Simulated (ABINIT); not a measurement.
# Single-oscillator fit to the refractive index and group index of cubic boron arsenide

The phase index of a crystal sets the focal length of a lens. The group index sets the delay of a pulse and the mode spacing of a resonator. For cubic boron arsenide, can both be had at a blue photon energy from the index at just two lower ones? One effective oscillator, with an energy E₀ and a dispersion energy E_d, offers a way. The first attempt below contains an error, which a physical check exposes and which is then corrected.

## From the absorption spectrum to one oscillator

The real part of the dielectric function follows from the imaginary part ε₂ by the Kramers–Kronig relation. Below the edge ε₂(E) = 0, so ε₁ = n² and

n² − 1 = (2/π) ∫ E′ε₂(E′) dE′ / (E′² − E²).

The integral runs over the absorbing region, where E′ > E. The approximation is to gather all absorption into one line at E₀:

ε₂(E′) = (π/2) E_d δ(E′ − E₀).

The delta function sets E′ = E₀ in the integrand, which gives the form of Wemple and DiDomenico:

n² − 1 = E_d E₀ / (E₀² − E²).

Its reciprocal is a straight line in E²:

y = 1/(n² − 1) = E₀/E_d − E²/(E₀E_d) = y₀ − sE².

Hence y₀/s = E₀² and y₀s = 1/E_d², so two points fix both parameters.

To see what E₀ means, expand 1/(E′² − E²) = 1/E′² + E²/E′⁴ + … in the exact integral:

n² − 1 = M₋₁ + M₋₃E² + …, with M₋ₖ = (2/π) ∫ ε₂(E′) E′⁻ᵏ dE′.

The oscillator expands as E_d/E₀ + (E_d/E₀³)E² + …. Matching the first two terms gives

E₀² = M₋₁/M₋₃.

E₀² is thus a mean of E′² with weight ε₂/E′³, which favours the low-energy part of the spectrum. A fit at two finite energies only approximates this ratio.

For the group index the slope of n is needed. Differentiating n² − 1 = 1/y gives 2n dn/dE = 2sE/y², or

E dn/dE = (n² − 1)² s E² / n.

## Fitting the two points

| quantity | symbol | value | unit | origin |
| --- | --- | --- | --- | --- |
| origin of the cell | cell | measured (diffraction) | – | structure |
| k-point mesh of the calculation | k | 12×12×12 | – | setting of the run |
| Lorentzian broadening of the spectrum | η | 0.04 | eV | setting of the run |
| least direct gap | E_g^dir | 3.264 | eV | computed [1] |
| first photon energy | E_a | 0.8 | eV | chosen condition |
| ε₁ there | ε_a | 10.345 | – | computed [2] |
| second photon energy | E_b | 1.64 | eV | chosen condition |
| ε₁ there | ε_b | 11.109 | – | computed [2] |
| photon energy of the prediction | E_c | 2.6 | eV | chosen condition |
| least gap (indirect), without dipole strength at fixed ions | E_g^ind | 1.148 | eV | computed [1] |

[1] Computed: ABINIT 10.8.3, DFT, LDA, plane waves with norm-conserving potentials (PseudoDojo 0.4.1), scalar-relativistic, ground state, bands on a dense mesh and velocity matrix elements.

[2] Computed: ABINIT 10.8.3, DFT, LDA, plane waves with norm-conserving potentials (PseudoDojo 0.4.1), scalar-relativistic, independent-particle linear optical response without local fields.

Constants: hc = 1239.8 eV nm.

The starting structure came from the Crystallography Open Database. The gap of this crystal is indirect. With the ions held fixed, the indirect transitions carry no dipole strength, so the edge of the computed spectrum is the direct one.

The reciprocals at the two energies are

y_a = 1/(10.345 − 1) = 0.10701

y_b = 1/(11.109 − 1) = 0.098922.

The slope and intercept follow:

s = (0.10701 − 0.098922) / (1.640² − 0.8000²) eV² = 0.003946 eV⁻²

y₀ = 0.10701 + 0.003946 × 0.8000² = 0.10954.

In the second line the eV⁻² of s cancels the eV² of the squared energy. The oscillator parameters are then

E₀ = √(0.10954 / 0.003946 eV⁻²) = 5.27 eV

E_d = 1/√(0.10954 × 0.003946 eV⁻²) = 48.1 eV.

The oscillator sits well above the direct edge:

E₀/E_g^dir = 5.27/3.264 = 1.61.

At E = 0 the fit gives

n²(0) = 1 + 1/0.10954 = 10.13.

## Predicting the index at 2.6 eV

The corresponding vacuum wavelength is

λ_c = 1239.8 eV nm / 2.600 eV = 476.8 nm.

The index there is

n_c = √[1 + 1/(0.10954 − 0.003946 × 2.600²)] = 3.615.

The group index is the phase index less the dispersion term, as in the familiar expression n − λ dn/dλ. With photon energy as the variable:

n_g = n − E dn/dE

n_g = 3.615 − (3.615² − 1)² × 0.003946 × 2.600² / 3.615 = 2.540.

## A group index that is too small

This value lies below the phase index, so a pulse would travel faster than its own wave crests. That requires an index that falls with photon energy. Yet the input ε₁ rises from the first energy to the second, and the fitted index goes on rising. The sign of the dispersion term must be wrong.

The definition shows where it went astray. The wave number is k = nE/(ħc), and the group velocity is dE/(ħ dk), so

n_g = d(nE)/dE = n + E dn/dE.

Since λ = hc/E, the operator λ d/dλ equals −E d/dE. The minus sign of the wavelength form therefore becomes a plus when the variable is energy; the first attempt changed the variable but kept the sign. Corrected,

n_g = 3.615 + (3.615² − 1)² × 0.003946 × 2.600² / 3.615 = 4.690.

| step | symbol | value | unit |
| --- | --- | --- | --- |
| 1/(n² − 1) at the first energy | y_a | 0.10701 | – |
| the same at the second energy | y_b | 0.098922 | – |
| minus the slope against E² | s | 0.003946 | 1/eV² |
| intercept | y_0 | 0.10954 | – |
| oscillator energy | E_0 | 5.27 | eV |
| dispersion energy | E_d | 48.1 | eV |
| static limit of n² | n^2(0) | 10.13 | – |
| predicted index | n_c | 3.615 | – |
| wavelength of the prediction | λ_c | 476.8 | nm |
| group index | n_g | 4.690 | – |
| oscillator energy over the least direct gap | E_0/E_g^dir | 1.61 | – |

## How well the oscillator predicts

The references come from the same computed spectrum as the two inputs, so the comparison tests the shape of the oscillator and not the LDA.

| quantity | model | reference value | unit | model less reference |
| --- | --- | --- | --- | --- |
| index at the third energy, against the root of the computed ε₁ | 3.615 | 3.647 (a) | – | −0.032 (−0.9 %) |
| group index, against a centred difference of the computed index curve | 4.690 | 4.984 (a) | – | −0.29 (−5.9 %) |
| static limit, against the computed ε∞ (independent particles) | 10.13 | 10.14 (a) | – | −0.010 (−0.1 %) |
| oscillator energy, beside the highest peak of the computed ε₂ (a related, not identical, quantity) | 5.27 | 5.520 (a) | eV | −0.25 (−4.5 %) |

(a) Full calculation, as in [2].

The static limits agree to one unit in the last printed digit. The index at 2.6 eV is low by 0.9 %, and the group index by 5.9 %.

The sign of these two misses can be shown. Write x = E² and f(x) = n² − 1. From the exact integral,

f′ = (2/π) ∫ E′ε₂ dE′/(E′² − x)²

f″ = (4/π) ∫ E′ε₂ dE′/(E′² − x)³.

Because ε₂ is nowhere negative, Schwarz's inequality gives 2(f′)² ≤ f f″, and so

(1/f)″ = [2(f′)² − f f″]/f³ ≤ 0.

The true curve of 1/(n² − 1) bends downward. A line through two of its points lies above it beyond the second point, which makes the predicted index too low. The line is also too shallow there, which makes the group index lower still.

The bend comes from the spread of the absorption. At 2.6 eV the direct edge is only 0.664 eV away, whereas the single oscillator is about 2.7 eV away. Transitions near the edge therefore gain weight faster than the oscillator allows. The phase index is low by only 0.032 and the group index by 0.29, so most of the miss in the group index lies in the slope.

The highest peak of ε₂, at 5.520 eV, is not a strict reference for E₀. One is the top of a spectrum and the other a weighted mean, so their difference is not an error of the fit.

For a real crystal there is a further limit. The computed indirect gap is 1.148 eV, and even a correction of about 1 eV would leave it below 2.6 eV. Phonon-assisted transitions then cause weak absorption at this energy, and the assumption ε₂ = 0 holds only approximately.

## The input that limits the accuracy

The limiting input is ε_b, or more exactly its rise above ε_a, because this small difference fixes the slope. For the energies chosen here, the straight line gives roughly

y_c ≈ 3y_b − 2y_a.

An error in y_b is thus tripled on the way to 2.6 eV. If ε_b alone were 1 % too high, E₀ would fall by about 6 %, n_c would rise by about 0.07 and n_g by about 0.3. Rounding of the inputs is far too small to matter at this level.

Errors of the electronic-structure method are largely shared by the two inputs. A common factor in n² − 1 leaves E₀ unchanged and multiplies E_d by the same factor. An error of about 10 %, not unusual for this level of theory, would shift n_c by about 5 %, well beyond the miss of the oscillator itself. The LDA also places the direct edge too low, which exaggerates the rise from ε_a to ε_b and pulls E₀ down; excitons, absent here, would return some strength towards the edge.

For this computed spectrum, then, the two-point fit serves well for the static limit, and at 2.6 eV it gives the phase index to about 1 % and the group index to about 6 %. Where the group index is needed to better than several per cent, a third point nearer the edge or a second oscillator is required.

Wall times in the study that this comes from, which may hold more runs than are used here (ABINIT, LDA, BAs, 2 atoms, k-mesh 12×12×12, cutoff 70 Ry), on shared hosts:

| run | hardware | wall time |
| --- | --- | --- |
| SCF | 4 MPI ranks of Intel Xeon at 2.70GHz | 37 s |
| optical spectrum | 4 threads of Intel Xeon at 2.70GHz | 0.83 s |

Each time is that of one step. Some steps read the files of earlier runs, which need not all be listed here.
